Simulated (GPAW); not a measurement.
# Mg2C3: what the settings do to the optical spectrum

How far do the settings move the optical read-outs of Mg2C3?

Calculated with GPAW 26.7.0; DFT, RPBE, plane-wave PAW (GPAW data sets), scalar-relativistic, RPA, optical limit.

## Step 1: The starting structure

It takes space group C2/m (No. 12, monoclinic). The conventional cell has a = 4.831 Å, b = 4.700 Å, c = 4.987 Å, α = 90.00°, β = 104.25°, γ = 90.00°. Nearest to Mg lie 6 C at 2.24 to 2.55 Å. C has 2 C at 1.34 Å and 2 Mg at 2.35 Å nearest. Nearest to C lie 1 C at 1.34 Å and 5 Mg at 2.24 to 2.55 Å. Farther neighbours are not listed.

As a file:

```cif
data_structure
_symmetry_space_group_name_H-M 'C2/m'
_symmetry_Int_Tables_number 12
_cell_length_a 4.8310
_cell_length_b 4.7000
_cell_length_c 4.9866
_cell_angle_alpha 90.000
_cell_angle_beta 104.245
_cell_angle_gamma 90.000
_cell_volume 109.74
loop_
_atom_site_label
_atom_site_type_symbol
_atom_site_symmetry_multiplicity
_atom_site_Wyckoff_symbol
_atom_site_fract_x
_atom_site_fract_y
_atom_site_fract_z
_atom_site_occupancy
Mg1 Mg 4 i 0.69130 0.50000 0.79890 1
C1 C 2 d 0.00000 0.50000 0.50000 1
C2 C 4 i 0.20110 0.50000 0.73850 1
```

## Step 2: Ground state

The self-consistent density comes first; it also tells whether there is a gap, which decides the occupations and the need for a Drude term.

This step: DFT, RPBE, plane-wave PAW (GPAW data sets), scalar-relativistic, ground state (GPAW 26.7.0).

Input file gs.py:

```python
from ase import Atoms
from ase.dft.bandgap import bandgap
from gpaw import GPAW, PW, FermiDirac

atoms = Atoms(['Mg', 'Mg', 'C', 'C', 'C'],
              cell=[[2.41550000, -2.35000000, 0.00000000],
                    [2.41550000, 2.35000000, 0.00000000],
                    [-1.22707000, 0.00000000, 4.83328000]],
              scaled_positions=[[0.19130000, 0.19130000, 0.79890000],
                                [0.80870000, 0.80870000, 0.20110000],
                                [0.50000000, 0.50000000, 0.50000000],
                                [0.70110000, 0.70110000, 0.73850000],
                                [0.29890000, 0.29890000, 0.26150000]],
              pbc=[True, True, True])
atoms.calc = GPAW(mode=PW(500), xc='RPBE', kpts={'size': (7, 7, 5), 'gamma': True},
                  occupations=FermiDirac(0.05), maxiter=150, txt='gs.txt')
print('energy (eV)', atoms.get_potential_energy())
print('Fermi level (eV)', atoms.calc.get_fermi_level())
print('valence electrons', atoms.calc.get_number_of_electrons())
print('gap (eV)', bandgap(atoms.calc, output=None)[0])
print('direct gap (eV)', bandgap(atoms.calc, direct=True, output=None)[0])
atoms.calc.write('gs.gpw')
```

Command:

```console
> OMP_NUM_THREADS=1 python gs.py
```

Numbers of over 12 decimals in the logs are rounded to 6 here.

Log:

```text
__  _  _
 | _ |_)|_||  |
 |__||  | ||/\| - 26.7.0

Versions:
  Python: 3.12.14
  ASE:    3.29.0
  Numpy:  2.5.5
  Scipy:  1.18.1
  Libxc:  7.0.0

Input parameters:
  mode=PW(ecut=500.0),
  kpts=MonkhorstPack(size=(7, 7, 5), gamma=True),
  maxiter=150,
  occupations=Occupations(name='fermi-dirac', width=0.05, fixmagmom=False),
  xc=XC(name='RPBE')

Diagonalizing LCAO Hamiltonian
Converting LCAO to pw mode

       Mg
[...]
|         22 |        15.489 |     0.000 |
|         23 |        16.561 |     0.000 |

Gap: 1.946 eV
Transition (v -> c):
  (s=0, k=10, n=15, [0.14, 0.00, 0.40]) -> (s=0, k=70, n=16, [0.43, 0.43, 0.20])
Direct/indirect transitions are different
Direct gap: 2.633 eV
Transition at: (s=0, k=56, n=15, [0.43, 0.00, 0.40])

--- standard output ---
energy (eV) -28.062637
Fermi level (eV) 7.134334
valence electrons 32.0
gap (eV) 1.946481
direct gap (eV) 2.632970
[key lines of the parts left out:]
Converged in 10 steps
Free energy:     -28.062637
dipole moment: (0.000002, 0.000000, 0.000003)  # |e|*Ang
```

It took 37 s on 1 thread of Arm Neoverse V2, shared host; peak memory 0.2 GiB.

Numbers from this step:

| Item | Value |
| --- | --- |
| energy | -28.06 eV |
| Fermi energy | 7.134 eV |
| gap on the k-mesh | 1.946 eV |
| direct gap on the mesh | 2.633 eV |
| electrons | 32 |

There is a gap, 1.95 eV on this mesh (points off the mesh can give less), so no carriers' term is needed.

## Step 3: Bands for the response

The response needs many more empty bands than the density does.

This step: DFT, RPBE, plane-wave PAW (GPAW data sets), scalar-relativistic, bands at fixed density (GPAW 26.7.0).

Input file nscf.py:

```python
from ase.dft.bandgap import bandgap
from gpaw import GPAW, FermiDirac

calc = GPAW('gs.gpw').fixed_density(kpts={'size': (8, 8, 6), 'gamma': True}, nbands=43, convergence={'bands': 37},
                                    occupations=FermiDirac(0.001), txt='nscf.txt')
print('gap (eV)', bandgap(calc, output=None)[0])
print('direct gap (eV)', bandgap(calc, direct=True, output=None)[0])
print('top band over the Fermi level (eV)', min(calc.get_eigenvalues(kpt=k)[36] for k in range(len(calc.get_ibz_k_points()))) - calc.get_fermi_level())
calc.write('full.gpw', mode='all')
```

Command:

```console
> OMP_NUM_THREADS=1 python nscf.py
```

Log:

```text
Diagonalizing LCAO Hamiltonian
Converting LCAO to pw mode
convergence criteria:
- Maximum integral of absolute [eigenst]ate change: 4e-08 eV^2 / valence electron
maximum number of iterations: 150

SCF iterations
|iter     |      energy | eigst |  dens |
|iter:   1||             | +3.02 |       |
|iter:   2||             | +2.29 |       |
|iter:   3||             | +1.79 |       |
[...]
|iter:  19||             | -6.75 |       |
|iter:  20||             | -7.22 |       |
|iter:  21||             | -7.72c|       |
SCF steps: 21
  __  _  _
 | _ |_)|_||  |
 |__||  | ||/\| - 26.7.0

Versions:
  Python: 3.12.14
  ASE:    3.29.0
  Numpy:  2.5.5
  Scipy:  1.18.1
  Libxc:  7.0.0

Input parameters:
  mode=PW(ecut=500.0),
  convergence={'bands': 37},
  gpts=array([18, 18, 27]),
  kpts=MonkhorstPack(size=(8, 8, 6), gamma=True),
  maxiter=150,
  nbands=43,
  occupations=Occupations(name='fermi-dirac', width=0.001, fixmagmom=False),
  parallel={},
  xc=XC(name='RPBE')

--- standard output ---
gap (eV) 1.756481
direct gap (eV) 2.448635
top band over the Fermi level (eV) 19.860854
```

Run time: 3.2 min. Hardware: 1 thread; peak memory 0.3 GiB.

Read-outs, printed or worked out from the files:

| Quantity | Value |
| --- | --- |
| gap on the k-mesh | 1.756 eV |
| direct gap on the mesh | 2.449 eV |

## Step 4: Dielectric function, RPA

Transitions between filled and empty bands, summed over the zone, give the optical response, so mesh, band count and broadening shape it.

The induced potential is part of this response.

This step: DFT, RPBE, plane-wave PAW (GPAW data sets), scalar-relativistic, RPA, optical limit (GPAW 26.7.0).

Input file df.py:

```python
from gpaw.response.df import DielectricFunction

df = DielectricFunction('full.gpw', frequencies={'type': 'nonlinear', 'domega0': 0.03, 'omega2': 8},
                        ecut=50,
                        eta=0.2,
                        nbands=37,
                        txt='df.txt')
for direction in ['x', 'y', 'z']:
    df.get_dielectric_function(xc='RPA', direction=direction, filename=f'df_{direction}.csv')
```

Command:

```console
> OMP_NUM_THREADS=1 python df.py
```

Log:

```text
Using integrator: PointIntegrator
NonLinearFrequencyDescriptor(from 0.000 to 100.485 eV, 541 points)
Nonperiodic BCs:  [False False False]
Using integrator: PointIntegrator
NonLinearFrequencyDescriptor(from 0.000 to 100.485 eV, 541 points)
Nonperiodic BCs:  [False False False]

Calculating chi0 body with:
    Ground state adapter containing:
    Number of spins: 1
    Number of kpoints: 384
    Number of irreducible kpoints: 114
    Number of completely occupied states: 16
    Number of partially occupied states: 16

    Linear response parametrization:
    q_c: [0.0, 0.0, 0.0]
[...]
Calculating chi0 optical extensions with:
    Ground state adapter containing:
    Number of spins: 1
    Number of kpoints: 384
    Number of irreducible kpoints: 114
    Number of completely occupied states: 16
    Number of partially occupied states: 16

    Linear response parametrization:
    Number of frequency points: 541
    Planewave cutoff: 50.0
    Number of bands: 37
    Number of planewaves: 39
    Broadening (eta): 0.2
Integrating chi0 head and wings.

Symmetries of q_c:
    Direct symmetries (Uq -> q): 4
    Indirect symmetries (TUq -> q): 0
In total 4 allowed symmetries.

114 groups of equivalent kpoints. 70.3125% reduction.

Integral kind: spectral function wings
```

The job ended after 18 s (1 thread; peak memory 0.25 GiB).

Read-outs, printed or worked out from the files:

```
electronic dielectric constant ε∞, mean over x, y and z (by symmetry where fewer were run) : 6.750
```

Sum at mesh points, not converged in k; values under the direct gap are tails of Lorentzian lines. Im ε against photon energy; read off at these points:

```
photon energy (eV)   E ∥ x   E ∥ y   E ∥ z
              0.00       0       0       0
              0.50  0.0471  0.0308  0.0931
              1.00   0.105  0.0680   0.211
              1.50   0.194   0.123   0.401
              2.00   0.378   0.228   0.830
              2.50    1.09   0.552    2.66
              3.00    3.46    1.98    8.10
              3.50    5.71    4.96    16.1
              4.00    6.78    4.87    13.8
              4.38    8.24    4.76    11.2
              4.50    8.16    4.56    10.5
              5.00    7.06    3.23    7.48
              5.50    5.94    2.58    6.45
              6.00    3.91    2.06    6.04
              6.50    3.50    2.40    5.62
              7.00    3.56    3.64    5.31
              7.50    3.77    4.57    4.35
              7.67    3.80    4.76    4.00
              8.00    4.31    4.58    3.49
              8.50    3.80    4.15    2.77
              9.00    4.59    3.97    2.31
              9.28    4.62    3.83    2.21
              9.50    4.59    3.89    2.24
             10.00    4.29    3.69    3.07
             10.50    3.21    3.56    2.98
             11.00    2.63    3.66    2.72
             11.50    2.18    3.33    2.00
             12.00    1.83    3.12    1.85
             12.50    1.79    2.87    1.66
             13.00    1.48    2.51    1.56
             13.50    1.46    2.15    1.33
             14.00    1.28    1.49    1.26
             14.50    1.27    1.41    1.15
```

The most distinct maxima of the Im ε (E ∥ x) lie at 4.38 and 9.28 eV, the highest at 4.38 eV. 

## Step 5: Broadening, 0.3 eV

The broadening is typed; it stands in for lifetimes and for the finite mesh, and it sets peak heights.

Input file df.py:

```python
from gpaw.response.df import DielectricFunction

df = DielectricFunction('full.gpw', frequencies={'type': 'nonlinear', 'domega0': 0.03, 'omega2': 8},
                        ecut=50,
                        eta=0.3,
                        nbands=37,
                        txt='df.txt')
for direction in ['x']:
    df.get_dielectric_function(xc='RPA', direction=direction, filename=f'df_{direction}.csv')
```

Command:

```console
> OMP_NUM_THREADS=1 python df.py
```

Log:

```text
Using integrator: PointIntegrator
NonLinearFrequencyDescriptor(from 0.000 to 100.485 eV, 541 points)
Nonperiodic BCs:  [False False False]
Using integrator: PointIntegrator
NonLinearFrequencyDescriptor(from 0.000 to 100.485 eV, 541 points)
Nonperiodic BCs:  [False False False]

Calculating chi0 body with:
    Ground state adapter containing:
    Number of spins: 1
    Number of kpoints: 384
    Number of irreducible kpoints: 114
    Number of completely occupied states: 16
    Number of partially occupied states: 16

    Linear response parametrization:
    q_c: [0.0, 0.0, 0.0]
[...]
Calculating chi0 optical extensions with:
    Ground state adapter containing:
    Number of spins: 1
    Number of kpoints: 384
    Number of irreducible kpoints: 114
    Number of completely occupied states: 16
    Number of partially occupied states: 16

    Linear response parametrization:
    Number of frequency points: 541
    Planewave cutoff: 50.0
    Number of bands: 37
    Number of planewaves: 39
    Broadening (eta): 0.3
Integrating chi0 head and wings.

Symmetries of q_c:
    Direct symmetries (Uq -> q): 4
    Indirect symmetries (TUq -> q): 0
In total 4 allowed symmetries.

114 groups of equivalent kpoints. 70.3125% reduction.

Integral kind: spectral function wings
```

The job ended after 18 s (1 thread; peak memory 0.25 GiB).

This step gave:

- electronic dielectric constant ε∞ along x: 6.278

The runs together. The Im ε by photon energy; read off at these points:

```
photon energy (eV)  base run  broadening, 0.3 eV
              0.00         0                   0
              0.50    0.0471              0.0701
              1.00     0.105               0.156
              1.50     0.194               0.286
              2.00     0.378               0.549
              2.50      1.09                1.37
              3.00      3.46                3.38
              3.50      5.71                5.36
              4.00      6.78                6.59
              4.38      8.24                7.56
              4.42      8.23                7.57
              4.50      8.16                7.54
              5.00      7.06                6.71
              5.50      5.94                5.70
              6.00      3.91                4.09
              6.50      3.50                3.61
              7.00      3.56                3.63
              7.50      3.77                3.78
              8.00      4.31                4.13
              8.50      3.80                3.90
              9.00      4.59                4.40
              9.28      4.62                4.46
              9.50      4.59                4.43
             10.00      4.29                4.09
             10.50      3.21                3.20
             11.00      2.63                2.64
             11.50      2.18                2.22
             12.00      1.83                1.89
             12.50      1.79                1.77
             13.00      1.48                1.53
             13.50      1.46                1.45
             14.00      1.28                1.31
             14.50      1.27                1.26
```

ε∞ along x hardly moves (6.290 to 6.278), at about the same cost with the bands' step included (this step alone took 18 s, against 18 s). The two runs hold different numbers of directions, so their times don't compare closely.

## Step 6: Long-range kernel, α = 0.35 with scissors of 1.5 eV

The long-range kernel −α/q² adds an attraction of electron and hole with one typed parameter; it suits continuum excitons, not bound series.

This step: DFT, RPBE, plane-wave PAW (GPAW data sets), scalar-relativistic, linear-response TDDFT with the long-range kernel, α = 0.35, optical limit (GPAW 26.7.0).

Input file df.py:

```python
from gpaw.response.df import DielectricFunction

df = DielectricFunction('full.gpw', frequencies={'type': 'nonlinear', 'domega0': 0.03, 'omega2': 8},
                        ecut=50,
                        eta=0.2,
                        nbands=37,
                        eshift=1.5,
                        txt='df.txt')
for direction in ['x']:
    df.get_dielectric_function(xc='LR0.35', direction=direction, filename=f'df_{direction}.csv')
```

Command:

```console
> OMP_NUM_THREADS=1 python df.py
```

Log:

```text
Using integrator: PointIntegrator
NonLinearFrequencyDescriptor(from 0.000 to 100.485 eV, 541 points)
Nonperiodic BCs:  [False False False]
Using integrator: PointIntegrator
NonLinearFrequencyDescriptor(from 0.000 to 100.485 eV, 541 points)
Nonperiodic BCs:  [False False False]

Calculating chi0 body with:
    Ground state adapter containing:
    Number of spins: 1
    Number of kpoints: 384
    Number of irreducible kpoints: 114
    Number of completely occupied states: 16
    Number of partially occupied states: 16

    Linear response parametrization:
    q_c: [0.0, 0.0, 0.0]
[...]
Calculating chi0 optical extensions with:
    Ground state adapter containing:
    Number of spins: 1
    Number of kpoints: 384
    Number of irreducible kpoints: 114
    Number of completely occupied states: 16
    Number of partially occupied states: 16

    Linear response parametrization:
    Number of frequency points: 541
    Planewave cutoff: 50.0
    Number of bands: 37
    Number of planewaves: 39
    Broadening (eta): 0.2
Integrating chi0 head and wings.

Symmetries of q_c:
    Direct symmetries (Uq -> q): 4
    Indirect symmetries (TUq -> q): 0
In total 4 allowed symmetries.

114 groups of equivalent kpoints. 70.3125% reduction.

Integral kind: spectral function wings
```

Elapsed: 18 s, on 1 thread; peak memory 0.25 GiB.

This step gave:

* electronic dielectric constant ε∞ along x: 5.782

The runs together. The Im ε by photon energy; read off at these points:

```
photon energy (eV)  base run  long-range kernel, α = 0.35 with scissors of 1.5 eV
              0.00         0                                                    0
              0.50    0.0471                                               0.0241
              1.00     0.105                                               0.0507
              1.50     0.194                                               0.0832
              2.00     0.378                                                0.127
              2.50      1.09                                                0.194
              3.00      3.46                                                0.313
              3.50      5.71                                                0.591
              4.00      6.78                                                 1.79
              4.38      8.24                                                 5.18
              4.50      8.16                                                 5.57
              5.00      7.06                                                 8.65
              5.50      5.94                                                 9.26
              5.77      4.84                                                 10.1
              6.00      3.91                                                 9.33
              6.50      3.50                                                 7.48
              7.00      3.56                                                 5.91
              7.50      3.77                                                 3.90
              8.00      4.31                                                 3.65
              8.50      3.80                                                 3.75
              9.00      4.59                                                 3.95
              9.28      4.62                                                 4.17
              9.50      4.59                                                 4.45
             10.00      4.29                                                 3.89
             10.50      3.21                                                 4.62
             11.00      2.63                                                 4.42
             11.50      2.18                                                 3.91
             12.00      1.83                                                 2.85
             12.50      1.79                                                 2.38
             13.00      1.48                                                 1.97
             13.50      1.46                                                 1.67
             14.00      1.28                                                 1.66
             14.50      1.27                                                 1.38
```

ε∞ along x goes from 6.29 to 5.78, at about the same cost with the bands' step included (this step alone took 18 s, against 18 s). Kernel and scissors change together here, so their effects are mixed. The two runs hold different numbers of directions, so their times don't compare closely.

## Step 7: One more variant

In this try the input is made faulty on purpose, to show what that does.

This step: DFT, RPBE, plane-wave PAW (GPAW data sets), scalar-relativistic, RPA, optical limit (GPAW 26.7.0).

Input file df.py:

```python
from gpaw.response.df import DielectricFunction

df = DielectricFunction('full.gpw', frequencies={'type': 'nonlinear', 'domega0': 0.03, 'omega2': 8},
                        ecut=50,
                        eta=0.2,
                        nbands=97,
                        txt='df.txt')
for direction in ['x']:
    df.get_dielectric_function(xc='RPA', direction=direction, filename=f'df_{direction}.csv')
```

Command:

```console
> OMP_NUM_THREADS=1 python df.py
```

Log:

```text

--- standard output ---
[traceback left out]
AssertionError: (97, 43)
```

The job ended after 0.86 s (1 thread; peak memory 0.13 GiB).

The run ended with an error.

The fault put into the input: more bands than the ground-state file holds.

The base run's input doesn't have this fault.

(Part 1 of 2 ends here.)

[Machine, clock and banner lines and Python warnings are left out of the logs.]

[Logs are printed without paths, hosts, clocks, repeated set-up lines and the standing remarks that a program may print on its own settings, such as how far it seeks lower states.]

[Hosts, paths, dates, database ids (printed as entryN), source tags and the programs' standing remarks are cut or masked in the printed files.]
